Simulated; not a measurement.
**Optical response of a layer of CdF2 (model structure)**

A sheet has no bulk dielectric constant, so the results for CdF2 (model structure) are given per area. The cell was made here by substitution or stacking, whether or not such a phase is known.

Program: an electronic-structure code. Level of theory: DFT, PBE, plane-wave PAW, default files, scalar-relativistic, independent-particle optical response without local fields. Results are calculated unless marked as measured.

### 1. Set-up

The cell holds 3 atoms: 1 Cd and 2 F. Cell: a = 3.157 Å, b = 3.155 Å, c = 28.128 Å, α = 90.0°, β = 90.0°, γ = 89.9°. All Cl replaced by F in a single layer of CdCl2. Vacuum lies along c. The height across the vacuum is the one that the program set for its solve, not the one typed.

### 2. Relaxation

Spectra hang on bond lengths, so the cell is first brought to its minimum.

This step: DFT, PBE, plane-wave PAW, default files, scalar-relativistic, relaxation.

File input.yaml:

```yaml
crystal:
  lattice:
    - [3.15743456, 0.0, 0.0]
    - [0.00502785, 3.15497897, 0.0]
    - [0.0, 0.0, 18.82076046]
  atoms:
    - { symbol: Cd, position: [0.00858746, 0.49800599, 0.50009281] }
    - { symbol: F, position: [0.0, 0.0, 0.44250487] }
    - { symbol: F, position: [0.50758646, 0.51474692, 0.55749513] }
  periodic: [true, true, false]
kpoints:
  mp_grid: { grid: [8, 8, 1] }
scf:
  occupations: { method: fermi_dirac, width: 0.05 }
hamiltonian:
  xc: pbe
  pseudopotentials: { kind: paw }
output:
  forces: true
  stress: true
relax:
  f_tol: 0.02
  max_steps: 50
  cell: {}
```

Run with:

```console
dft run input.yaml --threads 4 --pin off --max-ram 8192MiB --backend cpu --events-out ev --progress --plain --runs-dir out
```

Numbers of over 12 decimals in the logs are rounded to 6 here.

What it wrote:

```text
Warning: crystal.periodic: the lattice vector that does not repeat stood 0.000° off the slab's normal, 18.821 Å along it as the deck builds it. The run solves the slab on a vector along the normal, 28.128 Å long, with every atom where it was (on the deck's vector they left 16.66 Å outside them, and the widest stretch free of ions among them is 1.08 Å). A fractional position that the run reports is one of the run's ce [...]
crystal.periodic: the lattice vector that does not repeat stood 0.000° off the slab's normal, 18.821 Å along it as the deck builds it. The run solves the slab on a vector along the normal, 28.128 Å long, with every atom where it was (on the deck's vector they left 16.66 Å outside them, and the widest stretch free of ions among them is 1.08 Å). A fractional position that the run reports is one of the run's cell, which [...]
Engine: dft, x86_64-unknown-linux-gnu
Pseudopotentials: kind: paw
Pseudopotential: Cd, paw, valence charge 20, recommended cutoff 420 eV (normal), Cd.paw
Pseudopotential: F, paw, valence charge 7, recommended cutoff 420 eV (normal), F.paw
Functional definition: PBE
  parameter kappa = 0.804
  parameter beta = 0.066725
  exchange = pbe_x(kappa = kappa, mu = beta*pi^2/3)
  correlation = pbe_c(beta = beta)
Crystal: 3 atoms, lattice volume = 280.205 Å³
Basis set: ecut = 420 eV, 5519 PW (Γ), exchange–correlation on 48×48×384 points (8 copies of the dense FFT grid, shifted against one another)
Bands: 21, of which v1, the nominal top of the filled ones, is band 17 counted from 1 (16 counted from 0)
Symmetry: 1 space group operations
Space group: P1 (ITA 1), of the structure as read, at distance tolerance 6.5e-5 Å
k-points: 34 of 64 (time reversal used)
Non-local potential: Cd, projectors of the file, l = 0: 3, l = 1: 2, l = 2: 2, l = 3: 1
Non-local potential: F, projectors of the file, l = 0: 2, l = 1: 2, l = 2: 1
PAW form: soft (Blöchl's): semilocal exchange-correlation on the pseudo side does not see the compensation charge
PAW one-centre angular grid: Cd, 590 points (default); XC on 64 Gauss nodes
PAW one-centre angular grid: F, 110 points (default); XC on 64 Gauss nodes
Initial density: superposition of atomic densities (neutral atoms: chi_scale 0, normalization atom), corrected by the library's trained network
Initial wavefunctions: pseudopotential atomic-orbital guess
Functional: x = pbe(κ = 0.804, μ = 0.219515), c = pbe(β = 0.066725)
SCF iter   1: F=—  HF=-9869.549416 eV  |F-HF|=—  |Δ(HF+E_count)|=         —  Δρ=1.85e-3  dr2=8.63e-3  ethr=1.77e-3  ⟨swp⟩=10.5  Hψ=4933  notcnv=0
preconditioner: auto → none  [insulator: Δε(μ)=3.586 eV  Ē_g=15.459 eV  σ=0.050 eV  W_gap=1.00  n_scr=16 (ndim 8)  ℏωp=11.3 eV  f_vac=0.834  D(μ)=0.00/eV (n_scr^D=0)  ε∞_Penn≈1.5]
SCF iter   2: F=—  HF=-9869.548832 eV  |F-HF|=—  |Δ(HF+E_count)|=   5.84e-4  Δρ=1.21e-3  dr2=2.56e-3  ethr=2.54e-5  ⟨swp⟩=3.6  Hψ=2079  notcnv=0
SCF iter   3: F=—  HF=-9869.548293 eV  |F-HF|=—  |Δ(HF+E_count)|=   5.39e-4  Δρ=2.84e-4  dr2=1.99e-4  ethr=7.53e-6  ⟨swp⟩=2.4  Hψ=1330  notcnv=0
SCF iter   4: F=—  HF=-9869.548504 eV  |F-HF|=—  |Δ(HF+E_count)|=   2.11e-4  Δρ=9.92e-5  dr2=2.44e-5  ethr=5.85e-7  ⟨swp⟩=3.1  Hψ=1548  notcnv=0
SCF iter   5: F=—  HF=-9869.548661 eV  |F-HF|=—  |Δ(HF+E_count)|=   1.57e-4  Δρ=1.89e-5  dr2=9.95e-7  ethr=7.18e-8  ⟨swp⟩=3.7  Hψ=1662  notcnv=0
SCF iter   6: F=-9869.548671 eV  HF=-9869.548671 eV  |F-HF|=4.57e-8  |Δ(HF+E_count)|=   1.03e-5  Δρ=4.75e-6  dr2=3.20e-8  ethr=2.94e-10  ⟨swp⟩=5.2  Hψ=4132  notcnv=0
SCF 1 converged in 6 iterations: F = -9869.548671 eV  dr2 = 3.20e-8
  greatest PAW one-centre occupation: 1.001 electrons in one spin orbital (limit 2), on the Cd atom at site 0 (counted from 0), in its partial waves of l = 1
relax step   1: F+E_penalty+E_count = -9869.54867118 eV  Δ(F+E_penalty+E_count) = +0.000e0 eV  max|allowed force component| = 4.451e0 eV/Å  Δτ_max = 0.0000 Å  P = +20.696 N/m  Ω = 280.205 Å³  fix = [c, alpha, beta]  reactions: c +0.000 N/m; alpha +0.000, beta +0.000 N/m/rad  (6 SCF iters, dr2 threshold 1.00e-7 eV, accepted)
Crystal: 3 atoms, lattice volume = 308.217 Å³
Basis set: ecut = 420 eV, 6087 PW (Γ), exchange–correlation on 48×48×384 points (8 copies of the dense FFT grid, shifted against one another)
Initial density: handed on by an earlier stage of this run
Initial wavefunctions: those handed on with the density
iter 1 solved again at ethr=5.20e-4 eV; its pass at ethr=3.10e-3 eV (dr2=1.77e-1 eV) is discarded
SCF iter   1: F=—  HF=-9871.004217 eV  |F-HF|=—  |Δ(HF+E_count)|=         —  Δρ=9.65e-3  dr2=1.76e-1  ethr=5.20e-4  ⟨swp⟩=2.0  Hψ=5314  notcnv=0
preconditioner: auto → none  [insulator: Δε(μ)=3.504 eV  Ē_g=14.458 eV  σ=0.050 eV  W_gap=1.00  n_scr=16 (ndim 8)  ℏωp=10.8 eV  f_vac=0.833  D(μ)=0.00/eV (n_scr^D=0)  ε∞_Penn≈1.6]
SCF iter   2: F=—  HF=-9870.947137 eV  |F-HF|=—  |Δ(HF+E_count)|=   5.71e-2  Δρ=3.76e-3  dr2=2.65e-2  ethr=5.18e-4  ⟨swp⟩=3.5  Hψ=1454  notcnv=0
SCF iter   3: F=—  HF=-9870.941210 eV  |F-HF|=—  |Δ(HF+E_count)|=   5.93e-3  Δρ=1.64e-3  dr2=3.25e-3  ethr=7.79e-5  ⟨swp⟩=2.9  Hψ=1469  notcnv=0
SCF iter   4: F=—  HF=-9870.941023 eV  |F-HF|=—  |Δ(HF+E_count)|=   1.87e-4  Δρ=5.84e-4  dr2=2.75e-4  ethr=9.57e-6  ⟨swp⟩=3.1  Hψ=1644  notcnv=0
SCF iter   5: F=—  HF=-9870.941317 eV  |F-HF|=—  |Δ(HF+E_count)|=   2.95e-4  Δρ=2.02e-4  dr2=3.49e-5  ethr=8.09e-7  ⟨swp⟩=2.5  Hψ=1264  notcnv=0
SCF iter   6: F=—  HF=-9870.941358 eV  |F-HF|=—  |Δ(HF+E_count)|=   4.01e-5  Δρ=2.74e-5  dr2=1.44e-6  ethr=1.03e-7  ⟨swp⟩=2.9  Hψ=1376  notcnv=0
SCF iter   7: F=—  HF=-9870.941359 eV  |F-HF|=—  |Δ(HF+E_count)|=   1.12e-6  Δρ=2.21e-5  dr2=1.38e-6  ethr=8.82e-10  ⟨swp⟩=6.9  Hψ=3395  notcnv=0
SCF iter   8: F=-9870.941358 eV  HF=-9870.941358 eV  |F-HF|=3.57e-8  |Δ(HF+E_count)|=   2.47e-7  Δρ=4.58e-6  dr2=5.03e-8  ethr=8.82e-10  ⟨swp⟩=3.9  Hψ=3011  notcnv=0
SCF 2 converged in 8 iterations: F = -9870.941358 eV  dr2 = 5.03e-8
  greatest PAW one-centre occupation: 1.000 electrons in one spin orbital (limit 2), on the Cd atom at site 0 (counted from 0), in its partial waves of l = 1
relax step   2: F+E_penalty+E_count = -9870.94135837 eV  Δ(F+E_penalty+E_count) = -1.393e0 eV  max|allowed force component| = 1.253e0 eV/Å  Δτ_max = 0.1109 Å  P = +6.752 N/m  Ω = 308.217 Å³  energy of the carried Pulay correction = -1.528e-2 eV  fix = [c, alpha, beta]  reactions: c +0.000 N/m; alpha -0.000, beta +0.000 N/m/rad  (8 SCF iters, dr2 threshold 3.00e-7 eV, accepted)
Crystal: 3 atoms, lattice volume = 329.662 Å³
[...]
relax step  19: F+E_penalty+E_count = -9871.88560539 eV  Δ(F+E_penalty+E_count) = -8.921e-3 eV  max|allowed force component| = 9.322e-3 eV/Å  Δτ_max = 0.0406 Å  P = +0.028 N/m  Ω = 298.992 Å³  energy of the carried Pulay correction = -1.063e-2 eV  fix = [c, alpha, beta]  reactions: c +0.000 N/m; alpha +0.000, beta -0.000 N/m/rad  (7 SCF iters, dr2 threshold 3.00e-7 eV, accepted)
relax step  20: F+E_penalty+E_count = -9871.88564576 eV  Δ(F+E_penalty+E_count) = -4.036e-5 eV  max|allowed force component| = 3.091e-4 eV/Å  Δτ_max = 0.0016 Å  P = -0.006 N/m  Ω = 299.001 Å³  energy of the carried Pulay correction = -1.063e-2 eV  fix = [c, alpha, beta]  reactions: c -0.000 N/m; alpha -0.000, beta +0.000 N/m/rad  (6 SCF iters, dr2 threshold 8.60e-9 eV, accepted)
relax step  21: F+E_penalty+E_count = -9871.93477455 eV  Δ(F+E_penalty+E_count) = -4.913e-2 eV  max|allowed force component| = 1.279e-3 eV/Å  Δτ_max = 0.0000 Å  P = +0.829 N/m  Ω = 299.001 Å³  fix = [c, alpha, beta]  reactions: c +0.000 N/m; alpha +0.000, beta -0.000 N/m/rad  stress off target by 1.56e0 N/m on what of the cell is left free  SCF on the basis re-selected at this cell (its energy is not comparable with the rows above)  (8 SCF iters)
relax step  22: F+E_penalty+E_count = -9871.94833089 eV  Δ(F+E_penalty+E_count) = -1.356e-2 eV  max|allowed force component| = 4.993e-2 eV/Å  Δτ_max = 0.0225 Å  P = -0.101 N/m  Ω = 306.376 Å³  energy of the carried Pulay correction = -4.332e-3 eV  fix = [c, alpha, beta]  reactions: c +0.000 N/m; alpha -0.000, beta +0.000 N/m/rad  (6 SCF iters, dr2 threshold 3.00e-7 eV, accepted)
relax step  23: F+E_penalty+E_count = -9871.94948208 eV  Δ(F+E_penalty+E_count) = -1.151e-3 eV  max|allowed force component| = 1.906e-3 eV/Å  Δτ_max = 0.0098 Å  P = +0.051 N/m  Ω = 306.480 Å³  energy of the carried Pulay correction = -4.394e-3 eV  fix = [c, alpha, beta]  reactions: c -0.000 N/m; alpha +0.000, beta -0.000 N/m/rad  (5 SCF iters, dr2 threshold 1.56e-7 eV, accepted)
relax step  24: F+E_penalty+E_count = -9871.94916683 eV  Δ(F+E_penalty+E_count) = +3.152e-4 eV  max|allowed force component| = 1.818e-3 eV/Å  Δτ_max = 0.0014 Å  P = -0.019 N/m  Ω = 307.019 Å³  energy of the carried Pulay correction = -4.749e-3 eV  fix = [c, alpha, beta]  reactions: c +0.000 N/m; alpha -0.000, beta +0.000 N/m/rad  (5 SCF iters, dr2 threshold 1.21e-8 eV, accepted)
relax step  25: F+E_penalty+E_count = -9871.94925695 eV  Δ(F+E_penalty+E_count) = -9.011e-5 eV  max|allowed force component| = 2.920e-4 eV/Å  Δτ_max = 0.0002 Å  P = +0.000 N/m  Ω = 306.889 Å³  energy of the carried Pulay correction = -4.663e-3 eV  fix = [c, alpha, beta]  reactions: c -0.000 N/m; alpha +0.000, beta -0.000 N/m/rad  (7 SCF iters, accepted)
relax step  26: F+E_penalty+E_count = -9871.95598747 eV  Δ(F+E_penalty+E_count) = -6.731e-3 eV  max|allowed force component| = 1.091e-3 eV/Å  Δτ_max = 0.0000 Å  P = +0.066 N/m  Ω = 306.889 Å³  fix = [c, alpha, beta]  reactions: c -0.000 N/m; alpha +0.000, beta -0.000 N/m/rad  stress off target by 1.77e-1 N/m on what of the cell is left free  SCF on the basis re-selected at this cell (its energy is not comparable with the rows above)  (8 SCF iters)
relax step  27: F+E_penalty+E_count = -9871.95603214 eV  Δ(F+E_penalty+E_count) = -4.467e-5 eV  max|allowed force component| = 2.186e-3 eV/Å  Δτ_max = 0.0021 Å  P = +0.008 N/m  Ω = 307.414 Å³  energy of the carried Pulay correction = -2.691e-4 eV  fix = [c, alpha, beta]  reactions: c +0.000 N/m; alpha +0.000, beta -0.000 N/m/rad  (6 SCF iters, dr2 threshold 5.31e-8 eV, accepted)
iter 1 solved again at ethr=5.27e-7 eV; its pass at ethr=3.10e-3 eV (dr2=1.79e-4 eV) is discarded
SCF iter   1: F=—  HF=-9871.956147 eV  |F-HF|=—  |Δ(HF+E_count)|=         —  Δρ=1.59e-5  dr2=9.18e-8  ethr=5.27e-7  ⟨swp⟩=4.2  Hψ=7285  notcnv=0
eigensolver tolerance schedule: the retry pair's looser diagonalisation over-reported the residual by 1950.98 of it (diagonalisation noise at 0.50 of the residual, at the tolerance the schedule requests for it); recorded, not acted on — ethr = c·dr2/N_el stays at c = 1.0e-1
preconditioner: auto → none  [insulator: Δε(μ)=3.870 eV  Ē_g=14.500 eV  σ=0.050 eV  W_gap=1.00  n_scr=16 (ndim 8)  ℏωp=10.8 eV  f_vac=0.837  D(μ)=0.00/eV (n_scr^D=0)  ε∞_Penn≈1.6]
SCF iter   2: F=—  HF=-9871.956272 eV  |F-HF|=—  |Δ(HF+E_count)|=   1.25e-4  Δρ=7.61e-6  dr2=2.34e-8  ethr=2.70e-10  ⟨swp⟩=4.2  Hψ=2078  notcnv=0
SCF iter   3: F=—  HF=-9871.956297 eV  |F-HF|=—  |Δ(HF+E_count)|=   2.48e-5  Δρ=3.40e-6  dr2=1.77e-8  ethr=6.87e-11  ⟨swp⟩=3.0  Hψ=1325  notcnv=0
SCF iter   4: F=—  HF=-9871.956301 eV  |F-HF|=—  |Δ(HF+E_count)|=   3.64e-6  Δρ=6.03e-7  dr2=5.17e-10  ethr=5.22e-11  ⟨swp⟩=2.8  Hψ=1259  notcnv=0
SCF iter   5: F=—  HF=-9871.956301 eV  |F-HF|=—  |Δ(HF+E_count)|=   2.82e-7  Δρ=2.76e-7  dr2=8.11e-11  ethr=1.52e-12  ⟨swp⟩=3.6  Hψ=1588  notcnv=0
SCF iter   6: F=-9871.956301 eV  HF=-9871.956301 eV  |F-HF|=4.70e-8  |Δ(HF+E_count)|=   1.00e-7  Δρ=1.08e-7  dr2=1.43e-11  ethr=1.00e-12  ⟨swp⟩=8.8  Hψ=4140  notcnv=0
SCF 28 converged in 6 iterations: F = -9871.956301 eV  dr2 = 1.43e-11
relax step  28: F+E_penalty+E_count = -9871.95630127 eV  Δ(F+E_penalty+E_count) = -2.691e-4 eV  max|allowed force component| = 2.192e-3 eV/Å  Δτ_max = 0.0000 Å  P = +0.010 N/m  Ω = 307.414 Å³  fix = [c, alpha, beta]  reactions: c +0.000 N/m; alpha +0.000, beta -0.000 N/m/rad  stress off target by 2.87e-2 N/m on what of the cell is left free  SCF on the basis re-selected at this cell (its energy is not comparable with the rows above)  (6 SCF iters)
basis re-selected at this cell: Δ(F+E_penalty+E_count) = -2.691e-4 eV, ΔP = +0.002 N/m vs the last step (what re-selecting the basis moved, of the pressure what is left beyond the Pulay correction that the steps carried, after the strain that the cell walked since its last selection, with what the two solves' SCF thresholds leave and, on support functions, any second-order correction that the steps lacked; it is no m [...]
SCF converged after 6 iterations
Free energy (F): -9871.956301 eV
Harris-Foulkes:  -9871.956301 eV  (|F-HF|=4.70e-8)
Internal energy: -9871.956301 eV  (E = F + TS)
E sigma→0 (E₀):  -9871.956301 eV
Fermi energy:    -6.789319 eV
--- Per-component energies (eV) ---
  E_band       = -994.762467
  E_kinetic    = 916.372974
  E_local      = -63120.527853  (includes V_loc(G=0)·N_el)
  E_nonlocal   = 183.624930
  E_hartree    = 31063.308428
  E_xc         = -334.588264
  E_vxc        = -423.768013  (∫ρ·V_xc dr)
  E_paw        = -4487.240818  (= ΣΔE_a)
  E_vpaw       = -677.085413  (= ΣTr[D̂ρ^β])
  E_aug_tail   = 0.004127  (compensation charges beyond the density's cutoff)
  E_ewald      = 25907.090175
  E_smearing   = -0.000000  (= −TS)
  E_closure    = -0.000000  (closes the sum)
  Σ components = -9871.956301   (vs F -9871.956301, Δ=0.00e0)
--- Forces (eV/Å), atoms counted from 1 ---
  atom   1  Cd    -0.00048518    -0.00036623    -0.00219203
  atom   2  F     -0.00056048    -0.00040024     0.00194392
  atom   3  F      0.00104564     0.00076646     0.00024719
  max |Σ_I F_I| component: 9.18e-7 eV/Å
--- 2D stress c σ (N/m, compression-positive) ---
        0.010173       0.018282      -0.000000
        0.018282       0.010602      -0.000000
       -0.000000      -0.000000       0.000000
  P = ½ c Tr σ = 0.0104 N/m
--- Relaxed structure (24 steps of the walk, 24 accepted, 4 SCFs on fresh bases) ---
  F+E_penalty+E_count = -9871.95630127 eV   max|allowed force component| = 2.192e-3 eV/Å   (the final SCF, on the basis selected at the relaxed cell)
  cell:  # Å, volume = 307.4136 Å³
    - [3.431425, 0.914834, 0]
    - [0.919586, 3.430121, 0]
    - [0, 0, 28.128408]
  atoms:
    - { symbol: Cd, position: [0.172070, 0.337592, 0.334577] }
    - { symbol: F, position: [-0.161272, 0.00423396, 0.299198] }
    - { symbol: F, position: [0.505376, 0.670927, 0.369940] }
```

Elapsed: 2 min, on 4 threads of Intel Xeon Platinum 8259CL at 2.50GHz (Skylake/Cascade Lake), shared host; peak memory 0.86 GiB.

With the open boundary the program solves in a cell lengthened to 28.1 Å along the normal; volumes below are of that cell.

Relaxation path (22 of 28):

```tsv
step	energy less that of the first step (eV)	largest force component (eV/Å)	volume (Å³)
1	0.0000	4.4510	280.21
2	-1.3927	1.2532	308.22
4	-1.6475	0.1192	341.77
5	-1.6502	0.1652	341.79
6	-1.6643	0.0638	337.07
7	-1.6773	0.2407	327.07
9	-1.8095	0.3200	297.86
10	-1.8967	0.3084	283.63
11	-1.9720	0.4330	271.65
13	-2.0253	0.0163	279.89
14	-2.0253	0.0006	280.11
15*	-2.1708	0.0079	280.11
16	-2.2666	0.0418	286.92
18	-2.3280	0.1827	302.05
19	-2.3369	0.0093	298.99
20	-2.3370	0.0003	299.00
22	-2.3997	0.0499	306.38
23	-2.4008	0.0019	306.48
24	-2.4005	0.0018	307.02
25	-2.4006	0.0003	306.89
27	-2.4074	0.0022	307.41
28*	-2.4076	0.0022	307.41
```

Relaxation steps marked * repeat the geometry before them on a plane-wave basis chosen anew for their cell, so energy and pressure can jump there. Other such steps can lie between the rows shown.

```tsv
cell as run	before	after	change
a (Å)	3.157	3.551	+12.5 %
b (Å)	3.155	3.551	+12.6 %
γ (°)	89.91	60.06	-33.2 %
```

The atoms that moved most (Å, along periodic axes as changes of fractional coordinates times the final cell, across vacuum about the mean position):

```tsv
atom	dx	dy	dz	length
Cd1	0.413	-0.401	-0.001	0.576
F2	-0.549	-0.133	0.088	0.572
F3	0.136	0.534	-0.087	0.558
```

The relaxed structure:

```cif
data_structure
_symmetry_space_group_name_H-M 'P 1'
_symmetry_Int_Tables_number 1
_cell_length_a 3.5513
_cell_length_b 3.5512
_cell_length_c 28.1284
_cell_angle_alpha 90.000
_cell_angle_beta 90.000
_cell_angle_gamma 60.064
_cell_volume 307.41
loop_
_atom_site_label
_atom_site_type_symbol
_atom_site_fract_x
_atom_site_fract_y
_atom_site_fract_z
_atom_site_occupancy
Cd1 Cd 0.17207 0.33759 0.33458 1
F2 F 0.83873 0.00423 0.29920 1
F3 F 0.50538 0.67093 0.36994 1
```

The relaxation ends with a largest force component of 0.0022 eV/Å.

(Part 1 of 2 ends here.)

[Logs are printed without paths, hosts, clocks, repeated set-up lines and the standing remarks that a program may print on its own settings, such as how far it seeks lower states.]

[Hosts, paths, dates, database ids (printed as entryN), source tags and the programs' standing remarks are cut or masked in the printed files.]
